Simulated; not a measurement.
# TiPd (Pm-3m): following an unstable mode

Aim: this structure of TiPd (Pm-3m) is to be tested for unstable modes, and one is followed downhill.

Calculated with an electronic-structure code; DFT PBEsol, scalar-relativistic, plane waves, PAW; PAW set soft_1.

## 1. Starting point

Symmetry: Pm-3m, No. 221, cubic system. The conventional cell has a = 3.132 Å, b = 3.132 Å, c = 3.132 Å, α = 90.00°, β = 90.00°, γ = 90.00°. Nearest to Ti lie 8 Pd at 2.71 Å. Nearest to Pd lie 8 Ti at 2.71 Å. Farther neighbours are not listed.

## 2. Phonons on a q mesh

The cell comes from relaxations at this level that are not shown. Stability and thermal properties need the whole zone. Linear response on a 4×4×4 q mesh gives force constants as far as a supercell of that size would.

Contents of input.yaml:

```yaml
crystal:
  lattice:
    - [3.1319259469, 0.0, 0.0]
    - [0.0, 3.1319259469, 0.0]
    - [0.0, 0.0, 3.1319259469]
  atoms:
    - { symbol: Ti, position: [0.5, 0.5, 0.5] }
    - { symbol: Pd, position: [0.0, 0.0, 0.0] }
kpoints:
  mp_grid: { grid: [16, 16, 16] }
hamiltonian:
  xc: pbesol
  pseudopotentials: { kind: paw, paw: { folder: soft_1 }, xc_functional: pbe }
scf:
  occupations: { method: methfessel_paxton, width: 0.2 }
output:
  eigenvalues: true
phonons:
  method: dfpt
  qmesh: [4, 4, 4]
  temperatures: { t_max: 1000, t_step: 50 }
  qpath:
    path:
      - [[0.0, 0.0, 0.0], [0.0, 0.5, 0.0], [0.5, 0.5, 0.0], [0.0, 0.0, 0.0], [0.5, 0.5, 0.5], [0.0, 0.5, 0.0]]
      - [[0.5, 0.5, 0.5], [0.5, 0.5, 0.0]]
    npoints: 10
```

Run with:

```console
$ dft run input.yaml --threads 4 --pin off --max-ram 10240MiB --backend cpu --events-out ev --progress --plain --runs-dir out
```

Numbers of over 12 decimals in the logs are rounded to 6 here.

The log of the run:

```text
Engine: dft, aarch64-unknown-linux-gnu
Pseudopotentials: kind: paw
Pseudopotential: Ti, paw, valence charge 12, recommended cutoff 420 eV (normal), soft_1/Ti.paw
Pseudopotential: Pd, paw, valence charge 18, recommended cutoff 420 eV (normal), soft_1/Pd.paw
Functional definition: PBEsol
  exchange = pbesol_x
  correlation = pbesol_c
Crystal: 2 atoms, lattice volume = 30.721 Å³
Basis set: ecut = 420 eV, 619 PW (Γ), exchange–correlation on 48×48×48 points (8 copies of the dense FFT grid, shifted against one another)
Bands: 19, of which v1, the nominal top of the filled ones, is band 15 counted from 1 (14 counted from 0)
Symmetry: 48 space group operations
k-points: 165 of 4096
Non-local potential: Ti, projectors of the file, l = 0: 3, l = 1: 2, l = 2: 3, l = 3: 1
Non-local potential: Pd, projectors of the file, l = 0: 2, l = 1: 2, l = 2: 2, l = 3: 1
PAW form: soft (Blöchl's): semilocal exchange-correlation on the pseudo side does not see the compensation charge
PAW frozen core: Ti, regenerated for the run's functional, and the local potential with it (the file was generated under x = pbe(κ = 0.804, μ = 0.219515), c = pbe(β = 0.066725))
PAW frozen core: Pd, regenerated for the run's functional, and the local potential with it (the file was generated under x = pbe(κ = 0.804, μ = 0.219515), c = pbe(β = 0.066725))
PAW one-centre angular grid: Ti, 590 points (default); XC on 64 Gauss nodes
PAW one-centre angular grid: Pd, 590 points (default); XC on 64 Gauss nodes
Initial density: superposition of atomic densities (chi_scale 0.1, normalization cell, long waves kept (reshape's long-wave potential 0.00 eV rms))
Initial wavefunctions: pseudopotential atomic-orbital guess
Functional: x = pbesol(κ = 0.804, μ = 0.123457), c = pbesol(β = 0.046)
SCF iter   1: F=—  HF=-9396.319330 eV  |F-HF|=—  |Δ(HF+E_count)|=         —  Δρ=6.30e-1  dr2=2.03e2  ethr=3.10e-3  ⟨swp⟩=5.0  Hψ=27094  notcnv=0
automatic band count: the SCF goes on with 23 bands, as 19 were too few: they end inside the smearing window of the response
preconditioner: auto → none  [metal: Δε(μ)=0.005 eV  Ē_g=7.869 eV  σ=0.200 eV  W_gap=0.02  n_scr=6 (ndim 8)  ℏωp=25.1 eV  f_vac=0.000  D(μ)=5.75/eV (n_scr^D=92)  sad-step TF]
SCF iter   2: F=—  HF=-9389.835323 eV  |F-HF|=—  |Δ(HF+E_count)|=    6.48e0  S|Δr|=    0.00e0  Δρ=5.09e-1  dr2=1.36e2  ethr=3.10e-3  ⟨swp⟩=2.0  Hψ=8390  notcnv=0  defer=194
SCF iter   3: F=—  HF=-9381.666166 eV  |F-HF|=—  |Δ(HF+E_count)|=    8.17e0  S|Δr|=    0.00e0  Δρ=6.41e-2  dr2=6.32e-1  ethr=3.10e-3  ⟨swp⟩=3.4  Hψ=8307  notcnv=0  defer=192
SCF iter   4: F=—  HF=-9381.601742 eV  |F-HF|=—  |Δ(HF+E_count)|=   6.44e-2  S|Δr|=    0.00e0  Δρ=2.71e-2  dr2=2.92e-1  ethr=2.11e-3  ⟨swp⟩=3.0  Hψ=8499  notcnv=0  defer=225
SCF iter   5: F=—  HF=-9381.570008 eV  |F-HF|=—  |Δ(HF+E_count)|=   3.17e-2  S|Δr|=    0.00e0  Δρ=7.72e-3  dr2=3.26e-2  ethr=9.75e-4  ⟨swp⟩=2.0  Hψ=4232  notcnv=0  defer=225
SCF iter   6: F=—  HF=-9381.567053 eV  |F-HF|=—  |Δ(HF+E_count)|=   2.96e-3  S|Δr|=    0.00e0  Δρ=5.08e-3  dr2=1.18e-2  ethr=1.09e-4  ⟨swp⟩=1.1  Hψ=3658  notcnv=0  defer=225
SCF iter   7: F=—  HF=-9381.565683 eV  |F-HF|=—  |Δ(HF+E_count)|=   1.37e-3  S|Δr|=    0.00e0  Δρ=9.58e-4  dr2=4.93e-4  ethr=3.92e-5  ⟨swp⟩=1.0  Hψ=3638  notcnv=0  defer=225
SCF iter   8: F=—  HF=-9381.565625 eV  |F-HF|=—  |Δ(HF+E_count)|=   5.83e-5  S|Δr|=    0.00e0  Δρ=1.67e-4  dr2=1.44e-5  ethr=1.64e-6  ⟨swp⟩=1.3  Hψ=3937  notcnv=0  defer=224
SCF iter   9: F=—  HF=-9381.565628 eV  |F-HF|=—  |Δ(HF+E_count)|=   3.58e-6  S|Δr|=    0.00e0  Δρ=3.80e-5  dr2=7.53e-7  ethr=4.80e-8  ⟨swp⟩=1.2  Hψ=3631  notcnv=0  defer=224
SCF iter  10: F=—  HF=-9381.565627 eV  |F-HF|=—  |Δ(HF+E_count)|=   1.34e-6  S|Δr|=    0.00e0  Δρ=3.39e-7  dr2=4.21e-11  ethr=2.51e-9  ⟨swp⟩=1.5  Hψ=3769  notcnv=0  defer=224
SCF iter  11: F=—  HF=-9381.565627 eV  |F-HF|=—  |Δ(HF+E_count)|=   1.07e-9  S|Δr|=    0.00e0  Δρ=2.84e-7  dr2=3.50e-11  ethr=1.00e-12  ⟨swp⟩=10.7  Hψ=18865  notcnv=0
SCF iter  12: F=-9381.565627 eV  HF=-9381.565627 eV  |F-HF|=1.82e-12  |Δ(HF+E_count)|=  1.82e-12  S|Δr|=    0.00e0  Δρ=9.89e-8  dr2=4.42e-12  ethr=1.00e-12  ⟨swp⟩=3.1  Hψ=12396  notcnv=0
SCF 1 converged in 12 iterations: F = -9381.565627 eV  dr2 = 4.42e-12
  greatest PAW one-centre occupation: 0.999 electrons in one spin orbital (limit 2), on the Pd atom at site 1 (counted from 0), in its partial waves of l = 0
Initial density: read from a saved state, or passed on in memory by an earlier SCF of this step, an earlier step, the calling program or the single point that the run made first
iter 1 solved again at ethr=9.75e-9 eV; its pass at ethr=3.10e-3 eV (dr2=2.93e-6 eV) is discarded
SCF iter   1: F=—  HF=-9381.565627 eV  |F-HF|=—  |Δ(HF+E_count)|=         —  Δρ=2.60e-7  dr2=3.15e-11  ethr=9.75e-9  ⟨swp⟩=2.8  Hψ=21142  notcnv=0
eigensolver tolerance schedule: the retry pair's looser diagonalisation over-reported the residual by 92755.55 of it (diagonalisation noise at 0.41 of the residual, at the tolerance the schedule requests for it); recorded, not acted on — ethr = c·dr2/N_el stays at c = 1.0e-1
preconditioner: auto → none  [metal: Δε(μ)=0.014 eV  Ē_g=4.765 eV  σ=0.200 eV  W_gap=0.06  n_scr=6 (ndim 8)  ℏωp=25.1 eV  f_vac=0.000  D(μ)=3.19/eV (n_scr^D=32)]
SCF iter   2: F=-9381.565627 eV  HF=-9381.565627 eV  |F-HF|=5.46e-12  |Δ(HF+E_count)|=   2.97e-9  S|Δr|=    0.00e0  Δρ=1.13e-7  dr2=4.61e-12  ethr=1.00e-12  ⟨swp⟩=1.7  Hψ=9967  notcnv=0
SCF 2 converged in 2 iterations: F = -9381.565627 eV  dr2 = 4.61e-12
phonons: the bands overlap, so this run is a metal and interpolates without the dipole-dipole term. If the crystal is really an insulator or semiconductor, its LO-TO splitting is missing
NSCF: frozen V_eff on 165 k-points
WARN: eigensolver did not converge in 8 slots of this pass, the one above among them; of largest residual over every band (k=82): 1 band(s) unlocked (lowest unlocked band 22, counted from 0; max residual 6.38e-5 eV among the unlocked bands, 6.38e-5 eV over every band); of lowest unlocked band (k=1): band 22
NSCF: frozen V_eff on 405 k-points
DFPT response loops at q = (0, 0, 0) (fractional): preconditioner auto → Kerker (q_TF=auto, 2.718 Å⁻¹) (partly filled bands, converged f_vac=0.000); β = 1.00, the filter's whole step (`scf.mixing.beta` (0.50) is not read by the response loops under this deck's `scf.mixing.preconditioner`; to damp them name `kerker` or `kerker_dos`, under which they read `scf.mixing.beta`, and type it under 1.00, their step now; both keys bind the ground state too); Broyden in place of MSR1
NSCF: frozen V_eff on 2592 k-points
DFPT response loops at q = (0, 0, 0.25) (fractional): mixed as the last ones told, above
NSCF: frozen V_eff on 1458 k-points
DFPT response loops at q = (0, 0, -0.5) (fractional): mixed as the last ones told, above
NSCF: frozen V_eff on 4608 k-points
DFPT response loops at q = (0, 0.25, 0.25) (fractional): mixed as the last ones told, above
NSCF: frozen V_eff on 2592 k-points
DFPT response loops at q = (0, 0.25, -0.5) (fractional): mixed as the last ones told, above
NSCF: frozen V_eff on 1458 k-points
DFPT response loops at q = (0, -0.5, -0.5) (fractional): mixed as the last ones told, above
NSCF: frozen V_eff on 4352 k-points
DFPT response loops at q = (0.25, 0.25, 0.25) (fractional): mixed as the last ones told, above
NSCF: frozen V_eff on 4608 k-points
DFPT response loops at q = (0.25, 0.25, -0.5) (fractional): mixed as the last ones told, above
NSCF: frozen V_eff on 2592 k-points
DFPT response loops at q = (0.25, -0.5, -0.5) (fractional): mixed as the last ones told, above
NSCF: frozen V_eff on 810 k-points
DFPT response loops at q = (-0.5, -0.5, -0.5) (fractional): mixed as the last ones told, above
SCF converged after 12 iterations
Stability not checked: this state was not tested for a lower state beside it, because cold or Methfessel-Paxton smearing, or corrected tetrahedra, fill the levels in a way that the test cannot read (fill_not_monotonic; see scf.lower_state_search)
Free energy (F): -9381.565627 eV
Harris-Foulkes:  -9381.565627 eV  (|F-HF|=1.82e-12)
Internal energy: -9381.564224 eV  (E = F + TS)
E sigma→0 (E₀):  -9381.565276 eV
Entropy (-TS):   -0.001403 eV (-0.702 meV/atom)
Fermi energy:    17.646558 eV
--- Per-component energies (eV) ---
  E_band       = -310.273111
  E_kinetic    = 729.711608
  E_local      = -2806.277341  (includes V_loc(G=0)·N_el)
  E_nonlocal   = 431.558650
  E_hartree    = 1127.213048
  E_xc         = -254.281186
  E_vxc        = -321.510617  (∫ρ·V_xc dr)
  E_paw        = -4760.988704  (= ΣΔE_a)
  E_vpaw       = -598.181569  (= ΣTr[D̂ρ^β])
  E_aug_tail   = 0.000150  (compensation charges beyond the density's cutoff)
  E_ewald      = -3848.942359
  E_core_change = 0.441910  (= ΣΔE_core)
  E_smearing   = -0.001403  (= −TS)
  E_closure    = -0.000000  (closes the sum)
  Σ components = -9381.565627   (vs F -9381.565627, Δ=0.00e0)
--- Band table (eV; the first three rows and the last of 165) ---
  k-point 0: bands = [... 11 lower, 14.4902, 14.4902, 14.4902, 18.1162, 18.1162, 19.9041, 19.9041, 19.9041, ... 4 higher]
  k-point 1: bands = [... 11 lower, 14.4772, 14.4772, 14.5044, 18.0698, 18.1332, 19.7977, 19.7977, 19.8806, ... 4 higher]
  k-point 2: bands = [... 11 lower, 14.4407, 14.4407, 14.5457, 17.9353, 18.1771, 19.5211, 19.5211, 19.8131, ... 4 higher]
  k-point 164: bands = [... 11 lower, 15.7014, 15.7014, 15.8320, 15.8320, 15.8320, 20.1053, 20.1053, 24.6982, ... 4 higher]
--- Phonons (Γ-DFPT): 2 representative perturbations + reference (Σ response iterations 7) ---
  ASR residual: 1.083e-4 → 0.000e0 eV/Å²; symmetrization residual: 5.378e-7 eV/Å²
  ASR residual per site (eV/Å²): 1.55e-5 1.08e-4
  Γ frequencies (cm⁻¹): 0.00 0.00 0.00 175.25 175.25 175.25
--- Phonons (arbitrary-q DFPT): 10 irreducible q on the 4×4×4 mesh ---
  q = [0.0000, 0.0000, 0.0000] (star 1, of the zone-centre solve; hermiticity 2.88e-7, symmetrization 3.75e-12): -0.00 -0.00 0.00 175.25 175.25 175.25
  q = [0.0000, 0.0000, 0.2500] (star 6, 4 solved perturbations in 4032 linear systems a pass and spin channel, the states on 1296 of 4096 k-point pairs; hermiticity 3.79e-7, symmetrization 7.14e-13): 54.46 54.46 70.66 171.48 171.48 181.88
  q = [0.0000, 0.0000, -0.5000] (star 3, 4 solved perturbations in 2268 linear systems a pass and spin channel, the states on 729 of 4096 k-point pairs; hermiticity 1.90e-13, symmetrization 1.16e-12): 78.08 84.52 84.52 166.84 166.84 242.76
  q = [0.0000, 0.2500, 0.2500] (star 12, 4 solved perturbations in 7056 linear systems a pass and spin channel, the states on 2304 of 4096 k-point pairs; hermiticity 4.48e-7, symmetrization 2.37e-13): -67.04 23.81 66.76 160.76 189.73 190.43
  q = [0.0000, 0.2500, -0.5000] (star 12, 6 solved perturbations on 1296 of 4096 k-point pairs; hermiticity 2.48e-7, symmetrization 5.58e-14): -65.66 -44.35 72.14 160.16 199.64 245.20
  q = [0.0000, -0.5000, -0.5000] (star 3, 4 solved perturbations in 2268 linear systems a pass and spin channel, the states on 729 of 4096 k-point pairs; hermiticity 8.01e-8, symmetrization 3.75e-13): -84.76 -84.76 42.84 158.08 238.28 238.28
  q = [0.2500, 0.2500, 0.2500] (star 8, 2 solved perturbations on 2176 of 4096 k-point pairs; hermiticity 8.55e-7, symmetrization 5.74e-12): -86.62 -23.33 -23.33 181.48 181.48 192.24
  q = [0.2500, 0.2500, -0.5000] (star 12, 4 solved perturbations in 7056 linear systems a pass and spin channel, the states on 2304 of 4096 k-point pairs; hermiticity 1.55e-7, symmetrization 1.52e-12): -74.14 -52.53 64.31 174.87 184.75 237.42
  q = [0.2500, -0.5000, -0.5000] (star 6, 4 solved perturbations in 4032 linear systems a pass and spin channel, the states on 1296 of 4096 k-point pairs; hermiticity 4.29e-7, symmetrization 1.77e-13): -45.38 -45.38 45.10 161.14 228.20 228.20
  q = [-0.5000, -0.5000, -0.5000] (star 1, 2 solved perturbations on 405 of 4096 k-point pairs; hermiticity 7.98e-13, symmetrization 7.42e-12): 50.69 50.69 50.69 210.38 210.38 210.38
  sum rule: each row above includes the acoustic sum rule's correction from the zone centre's row sums; it moved no ω² by more than (0.53 cm⁻¹)²
  mesh force constants: q→R imaginary residual 4.00e-18; ASR residual 1.083e-4 → 0.000e0 eV/Å²; symmetrization residual 2.442e-15 eV/Å²
  interpolated dispersion: 62 rows × 6 modes
  density of states and harmonic sums: on the 20×20×20 q-mesh, interpolated from the force constants of a 4×4×4 supercell (no non-analytic term)
  largest difference from the sums on the solved wave vectors: F 3.47e-2 eV, S 4.48e-5 and C_V 1.04e-5 eV/K
  zero-point energy: 0.040899 eV/cell   skipped modes (ω ≤ 0): 410, of them read as no rigid motion or as one in doubt: 407 (1.523e0 modes/cell left out, lowest -89.90 cm⁻¹)   left out of the sums: 2.54e-1 of the cell's modes: C_V's classical limit lies that fraction below 3 k_B per atom; for a crystal, a wire or a layer, F and S can be off by more, and a phonons.interpolated_qmesh denser along its periods is the remedy for the sampling
```

Run time: 11 min. Hardware: 4 threads of Arm Neoverse V1, shared host; peak memory 3.7 GiB; 43 min of CPU time.

In the SCF lines HF is the Harris–Foulkes energy and dr2 the Hartree energy of the density residual, in eV; the loop may stop once dr2 is under the threshold and the program's other checks hold. Hψ counts applications of the Hamiltonian.

Numbers from this step:

| Property | Result |
| --- | --- |
| volume per atom | 15.36 Å³ |
| gap on the k-mesh | 0 eV |
| sum-rule residual before enforcement | 1.08e-4 eV/Å² |
| lowest frequency on the path | -89.04 cm⁻¹ |
| point group | m-3m |
| highest frequency on the path or at a solved wavevector | 245.6 cm⁻¹ |
| highest optical mode at the zone centre (no LO-TO term) | 175.2 cm⁻¹ |
| lowest optical zone-centre mode | 175.2 cm⁻¹ |
| lowest mode on the q mesh (acoustic modes at Γ apart) | -86.62 cm⁻¹ |

Frequencies (cm⁻¹) solved at each irreducible wavevector; negative means imaginary. Frequencies by wavevector, by row:

```
q in reciprocal lattice units  star  mode 1  mode 2  mode 3  mode 4  mode 5  mode 6
                        0 0 0     1       0       0       0   175.2   175.2   175.2
                     0 0 0.25     6    54.5    54.5    70.7   171.5   171.5   181.9
                     0 0 -0.5     3    78.1    84.5    84.5   166.8   166.8   242.8
                  0 0.25 0.25    12     -67    23.8    66.8   160.8   189.7   190.4
                  0 0.25 -0.5    12   -65.7   -44.4    72.1   160.2   199.6   245.2
                  0 -0.5 -0.5     3   -84.8   -84.8    42.8   158.1   238.3   238.3
               0.25 0.25 0.25     8   -86.6   -23.3   -23.3   181.5   181.5   192.2
               0.25 0.25 -0.5    12   -74.1   -52.5    64.3   174.9   184.8   237.4
               0.25 -0.5 -0.5     6   -45.4   -45.4    45.1   161.1   228.2   228.2
               -0.5 -0.5 -0.5     1    50.7    50.7    50.7   210.4   210.4   210.4
```

Interpolated from a 4×4×4 q mesh. The phonon branches at the labelled points (cm⁻¹):

```
    point  branch 1  branch 2  branch 3  branch 4  branch 5  branch 6
        Γ         0         0         0       175       175       175
  halfway        54        54        71       172       172       182
        X        78        84        84       167       167       243
  halfway       -66       -44        72       160       200       245
        M       -85       -85        43       158       238       238
  halfway       -67        24        67       161       190       190
        Γ         0         0         0       175       175       175
  halfway       -87       -23       -23       182       182       192
        R        51        51        51       210       210       210
  halfway       -74       -52        64       175       185       237
        X        78        84        84       167       167       243
jump to R        51        51        51       210       210       210
  halfway       -45       -45        45       161       228       228
        M       -85       -85        43       158       238       238
```

The phonon branches as a text plot (rows in cm⁻¹):

```
    239 |      ***********                          ******    ***
    225 |            **  **                      ***       ***
    211 |     *     *     ***               *****         *
    197 |    *             ***          ****     **
    183 |   *     **         ***       **          ****    *
    169 |**********           **********            ******  *
    155 |          *********** *    *                        ****
    141 |
    127 |
    113 |
     99 |
     85 |      ****            *                       ***
     71 |   ****** **     *****     ***              ** **
     57 |  ***    *  **  *    * *             *******  *
     43 |              **      *   *       ***  *         *******
     30 | **                 *  **               *    **   *
     16 |**       **             *       **      *
      2 |                         *
    -12 |                        * *
    -26 |                           *   *                   *
    -40 |                       *    ***    *     *  *       *
    -54 |          *       ** **       *           ** *
    -68 |           **    ****             *       ***        *
    -82 |           ******              ***                    **
         Γ      X      M          Γ            R        X|R     M
```

Symmetry leaves 10 wavevectors to solve. The lowest mode among them, the acoustic zeros apart, lies at q = (0.25, 0.25, 0.25) and is imaginary, 86.6i cm⁻¹, so the energy falls along it.

## 3. The mode frozen in, largest atomic shift 0 Å

The mode followed lies at q = (0.25, 0.25, 0.25) with frequency 86.6i cm⁻¹, the softest among the wavevectors solved. At small amplitude the distorted cell has space group no. 166 by a symmetry search on the positions. The undistorted cell that holds it gives the zero of energy on the same k mesh.

System of this step: TiPd. It takes space group Pm-3m (No. 221, cubic). The conventional cell has a = 3.132 Å, b = 3.132 Å, c = 3.132 Å, α = 90.00°, β = 90.00°, γ = 90.00°. Nearest to Ti lie 8 Pd at 2.71 Å. Pd has 8 Ti at 2.71 Å nearest. Farther neighbours are not listed.

Contents of input.yaml:

```yaml
crystal:
  lattice:
    - [-3.1319259469, 0.0, 3.1319259469]
    - [-3.1319259469, 3.1319259469, 0.0]
    - [-6.2638518938, -3.1319259469, -3.1319259469]
  atoms:
    - { symbol: Ti, position: [0.875, 0.875, 0.375] }
    - { symbol: Ti, position: [0.625, 0.625, 0.125] }
    - { symbol: Ti, position: [0.375, 0.375, 0.875] }
    - { symbol: Ti, position: [0.125, 0.125, 0.625] }
    - { symbol: Pd, position: [0.25, 0.25, 0.25] }
    - { symbol: Pd, position: [0.0, 0.0, 0.0] }
    - { symbol: Pd, position: [0.75, 0.75, 0.75] }
    - { symbol: Pd, position: [0.5, 0.5, 0.5] }
kpoints:
  mp_grid: { grid: [10, 10, 10] }
hamiltonian:
  xc: pbesol
  pseudopotentials: { kind: paw, paw: { folder: soft_1 }, xc_functional: pbe }
scf:
  occupations: { method: methfessel_paxton, width: 0.2 }
output:
  forces: true
  stress: true
  eigenvalues: true
```

The log of the run:

```text
[...]
Crystal: 8 atoms, lattice volume = 122.884 Å³
Basis set: ecut = 420 eV, 2437 PW (Γ), exchange–correlation on 60×60×108 points (8 copies of the dense FFT grid, shifted against one another)
Bands: 72, of which v1, the nominal top of the filled ones, is band 60 counted from 1 (59 counted from 0)
Symmetry: 48 space group operations
[...]
k-points: 116 of 1000
[...]
k-point 0: bands = [... 56 lower, 15.8316, 15.8319, 18.0698, 18.0698, 18.0698, 18.0698, 18.1154, 18.1154, ... 8 higher]
  k-point 1: bands = [... 56 lower, 16.0250, 16.0250, 17.9565, 17.9565, 18.1028, 18.1028, 18.1086, 18.1086, ... 8 higher]
  k-point 2: bands = [... 56 lower, 16.2790, 16.2790, 17.7783, 17.7783, 18.0832, 18.0832, 18.0901, 18.0901, ... 8 higher]
  k-point 115: bands = [... 56 lower, 17.1990, 17.1990, 17.5756, 17.5756, 17.5906, 17.5906, 18.0778, 18.0778, ... 8 higher]
[key lines of the parts left out:]
SCF converged after 10 iterations
Free energy (F): -37526.268550 eV
Fermi energy:    17.648328 eV
P = ⅓ Tr σ = -0.0358 GPa (-0.358 kbar)
```

Elapsed: 25 s, on 4 threads; peak memory 0.99 GiB; 96 s of CPU time.

This step gave:

- pressure: -0.03576 GPa
- energy from the undistorted cell: 0 meV/atom

The run ends at a pressure of -0.04 GPa.

(Continued in part 2 of 3.)

[Logs are printed without paths, hosts, clocks, repeated set-up lines and the standing remarks that a program may print on its own settings, such as how far it seeks lower states.]

[Hosts, paths, dates, database ids (printed as entryN), source tags and the programs' standing remarks are cut or masked in the printed files.]
